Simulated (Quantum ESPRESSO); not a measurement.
# Angle-resolved view of monolayer SnO, strain -4 %, part 5 of 5

How far below the vacuum do the levels of monolayer SnO, strain -4 % lie, and where along the normal do they sit? Spin–orbit coupling is left out of the bands unless a step names it.

Quantum ESPRESSO 7.5; DFT, PBEsol, plane waves, ultrasoft GBRV pseudopotentials, scalar-relativistic.

So far, gap on the k-mesh (eV): step 2 (relaxing the atoms) 2.48; step 3 (self-consistent run) 2.56.

## Step 6: Bands by layer (continued)

A(k,E), middle over k along the path and E. Zero: valence-band maximum.

Ten even steps from '0' (0.02 eV⁻¹) to '9' (1.87 eV⁻¹), each cell a mean:
```
431121010011000000000010111101
012211111221211000000012111111
001100000012211011111101310000
000142000133110000000011133200
000113433420000000000000002333
011000232100000000000000000023
110000000000000000000000000000
000000000000000000000000000000
000000000000000000000000000000
000000000000000000000000000000
000000000000111222210000000000
011122466677776555564111111236
210135422211111222225300001443
012320000000011146667973224200
001112343211111520001266776444
144467777763124000000004213677
943311000012661000000001543100
584100111014323322210013452111
645653222562000012234421145212
014889877432001222221233313898
023111233457532000000015333123
420000000001300000000130000000
```
Columns: k along the path (Å⁻¹) from 0 to 3.32 (not evenly spaced); rows upwards: E (eV) from -6.33 to 6.46.

Peaks of A(k,E) at the labelled points: for each region the eleven nearest the zero at most, each over 6 % of that point's highest, and the highest may be left out; weight and spread sum the levels within three half widths or 0.3 eV, so near peaks share levels. Peaks of the spectral function, the first 40 of 102 rows:

| point | weight on | E (eV) | A (1/eV) | weight near the peak | rms spread of levels (eV) |
| --- | --- | --- | --- | --- | --- |
| S | total | -4.17 | 4.38 | 2 | 0.002 |
| S | total | -3.25 | 4.379 | 2 | 0.005 |
| S | total | -0.69 | 4.275 | 2 | 0.002 |
| S | total | 2.85 | 4.255 | 2 | 0.002 |
| S | total | 6.33 | 4.254 | 2 | 0.003 |
| S | top | -4.17 | 0.477 | 0.22 | 0.002 |
| S | top | -3.25 | 0.197 | 0.083 | 0.005 |
| S | top | -0.69 | 1.499 | 0.704 | 0.001 |
| S | top | 2.85 | 1.665 | 0.783 | 0.001 |
| S | top | 6.33 | 1.128 | 0.53 | 0.002 |
| S | middle | -4.17 | 2.677 | 1.215 | 0.002 |
| S | middle | -3.25 | 3.554 | 1.64 | 0.005 |
| S | middle | -0.69 | 1.09 | 0.505 | 0.002 |
| S | middle | 2.85 | 0.699 | 0.326 | 0.002 |
| S | middle | 6.33 | 1.541 | 0.725 | 0.003 |
| Γ | total | -5.19 | 2.404 | 2 | 0.215 |
| Γ | total | -4.77 | 2.45 | 2 | 0.215 |
| Γ | total | -3.97 | 2.274 | 1 | 0 |
| Γ | total | -2.43 | 2.847 | 2 | 0.117 |
| Γ | total | -2.25 | 2.847 | 2 | 0.117 |
| Γ | total | -0.41 | 4.242 | 2 | 0.016 |
| Γ | total | 3.31 | 2.367 | 1 | 0 |
| Γ | total | 3.79 | 2.393 | 1 | 0 |
| Γ | total | 5.21 | 3.058 | 3 | 0.165 |
| Γ | total | 5.49 | 4.142 | 3 | 0.165 |
| Γ | total | 6.27 | 2.826 | 2 | 0.141 |
| Γ | top | -5.19 | 0.122 | 0.097 | 0.214 |
| Γ | top | -4.77 | 0.153 | 0.097 | 0.214 |
| Γ | top | -3.97 | 0.868 | 0.405 | 0 |
| Γ | top | -2.23 | 0.166 | 0.091 | 0.107 |
| Γ | top | -0.39 | 0.732 | 0.344 | 0.007 |
| Γ | top | 3.31 | 0.583 | 0.254 | 0 |
| Γ | top | 3.79 | 0.417 | 0.165 | 0 |
| Γ | top | 5.53 | 1.23 | 0.713 | 0.124 |
| Γ | top | 6.27 | 0.972 | 0.609 | 0.137 |
| Γ | middle | -5.19 | 1.908 | 1.594 | 0.215 |
| Γ | middle | -4.77 | 1.886 | 1.594 | 0.215 |
| Γ | middle | -3.97 | 0.418 | 0.143 | 0 |
| Γ | middle | -2.45 | 2.268 | 1.491 | 0.116 |
| Γ | middle | -0.43 | 2.474 | 1.166 | 0.013 |

States with weight above 0.08 nearest the zero at S of the zone, within the window kept, -6.6 to 6.5 eV (levels that the program groups as degenerate share a row):

| E (eV) | weight, total | weight, top | weight, middle |
| --- | --- | --- | --- |
| -6.33 | 1.00 | 0.19 | 0.48 |
| -6.32 | 1.00 | 0.17 | 0.48 |
| -4.16 | 1.00 | 0.12 | 0.61 |
| -4.16 | 1.00 | 0.10 | 0.61 |
| -3.25 | 1.00 | 0.04 | 0.82 |
| -3.24 | 1.00 | 0.04 | 0.82 |
| -0.69 | 1.00 | 0.59 | 0.25 |
| -0.68 | 1.00 | 0.12 | 0.25 |
| 2.86 | 1.00 | 0.73 | 0.16 |
| 2.86 | 1.00 | 0.05 | 0.16 |

States with weight above 0.08 nearest the zero at Γ of the zone, within the window kept, -6.6 to 6.5 eV (levels that the program groups as degenerate share a row):

| E (eV) | weight, total | weight, top | weight, middle |
| --- | --- | --- | --- |
| -5.20 | 1.00 | 0.04 | 0.81 |
| -4.77 | 1.00 | 0.05 | 0.79 |
| -3.97 | 1.00 | 0.41 | 0.14 |
| -2.46 | 1.00 | 0.03 | 0.87 |
| -2.22 | 1.00 | 0.06 | 0.62 |
| -0.43 | 1.00 | 0.02 | 0.90 |
| -0.39 | 1.00 | 0.33 | 0.27 |
| 3.32 | 1.00 | 0.25 | 0.39 |
| 3.79 | 1.00 | 0.17 | 0.52 |
| 5.18 | 1.00 | 0.08 | 0.06 |

States with weight above 0.08 nearest the zero at N of the zone, within the window kept, -6.6 to 6.5 eV (levels that the program groups as degenerate share a row):

| E (eV) | weight, total | weight, top | weight, middle |
| --- | --- | --- | --- |
| -4.75 | 1.00 | 0.16 | 0.44 |
| -4.00 | 1.00 | 0.14 | 0.47 |
| -1.38 | 1.00 | 0.01 | 0.92 |
| -1.06 | 1.00 | 0.39 | 0.16 |
| -0.36 | 1.00 | 0.40 | 0.16 |
| 0.00 | 1.00 | 0.01 | 0.93 |
| 2.75 | 1.00 | 0.43 | 0.09 |
| 3.23 | 1.00 | 0.39 | 0.14 |
| 4.92 | 1.00 | 0.41 | 0.15 |
| 5.48 | 1.00 | 0.40 | 0.16 |

States with weight above 0.08 nearest the zero at P of the zone, within the window kept, -6.6 to 6.5 eV (levels that the program groups as degenerate share a row):

| E (eV) | weight, total | weight, top | weight, middle |
| --- | --- | --- | --- |
| -4.75 | 1.00 | 0.16 | 0.44 |
| -4.00 | 1.00 | 0.14 | 0.47 |
| -1.38 | 1.00 | 0.01 | 0.92 |
| -1.06 | 1.00 | 0.39 | 0.16 |
| -0.36 | 1.00 | 0.40 | 0.16 |
| 0.00 | 1.00 | 0.01 | 0.93 |
| 2.75 | 1.00 | 0.43 | 0.09 |
| 3.23 | 1.00 | 0.39 | 0.14 |
| 4.92 | 1.00 | 0.41 | 0.15 |
| 5.48 | 1.00 | 0.40 | 0.16 |

## Step 7: Outcome

```yaml
ionisation_potential: 5.50 eV
electron_affinity_kohn_sham: 3.04 eV
```

What this shows: The valence top of monolayer SnO, strain -4 % lies 5.50 eV below the vacuum and the lowest empty level 3.04 eV. The gap on the path is indirect, between two points on the line from P to Γ. At 21.2 eV the valence spectrum has its highest listed peaks within 10.8 eV at 0.3 eV (O 2p), 2.3 eV (O 2p), 3.1 eV (O 2p), 3.7 eV (O 2p) and 4.6 eV (O 2p). At 1486.7 eV the valence spectrum has its highest listed peaks within 13 eV at 0.3 eV (mixed, Sn 5s leading), 1.3 eV (mixed, Sn 5s leading), 4.6 eV (mixed, Sn 5s leading), 5.4 eV (mixed, Sn 5s leading) and 7.4 eV (Sn 5s), and the deeper Sn 4d line at 20.2 eV is higher still (without the spin–orbit splitting that a measurement shows). The shell named is the one with most of the intensity, cross sections included, not always the one with most states there. In the main run, from 1486.7 eV towards hard X-rays the Sn 5s share grows by 16 points, as its cross section falls more slowly with photon energy than those of the shells it gains on. The strain counts from the parent's lattice, not from this functional's own. Where the k-mesh misses a band edge that the path finds, ionisation potential and affinity are moved to the path's edges (step: bands potential). Semilocal functionals put filled localised shells such as Sn 4d too near the top of the filled states. Spin–orbit coupling is left out, which matters for the heavy atoms here. The affinity uses the Kohn–Sham gap, which is too small, so the true affinity is lower and the true ionisation potential usually higher.

Wall times in the study that this comes from, which may hold more runs than are used here (SnO, 4 atoms, cutoff 544.2 eV), on shared hosts:

| program | run | level | k-mesh | hardware | wall time |
| --- | --- | --- | --- | --- | --- |
| Quantum ESPRESSO's pw.x | relaxation of atoms | PBEsol+D3(BJ) | 6×6×1 | 4 MPI ranks of Arm Neoverse V2 | 4.6 min |
| Quantum ESPRESSO's pw.x | SCF | PBEsol | 8×8×1 | 4 MPI ranks of Arm Neoverse V2 | 56 s |
| Quantum ESPRESSO's pp.x and average.x | post-processing | PBEsol | 8×8×1 | 1 thread of Arm Neoverse V2 | 1.8 s |
| Quantum ESPRESSO's projwfc.x | projections | PBEsol | 8×8×1 | 4 MPI ranks of Arm Neoverse V2 | 1.2 s |
| Quantum ESPRESSO's pw.x | bands at fixed density | PBEsol | – | 4 MPI ranks of Arm Neoverse V2 | 34 s |

Each time is that of one step. Some steps read the files of earlier runs, which need not all be listed here.

[Logs are printed without paths, hosts, clocks, repeated set-up lines and the standing remarks that a program may print on its own settings, such as how far it seeks lower states.]

[Hosts, paths, dates, database ids (printed as entryN), source tags and the programs' standing remarks are cut or masked in the printed files.]

[Maps of the electrostatic potential energy from the unnamed code leave out the sawtooth potential of an applied field or a dipole correction, so their vacuum need not be flat; work functions include it.]
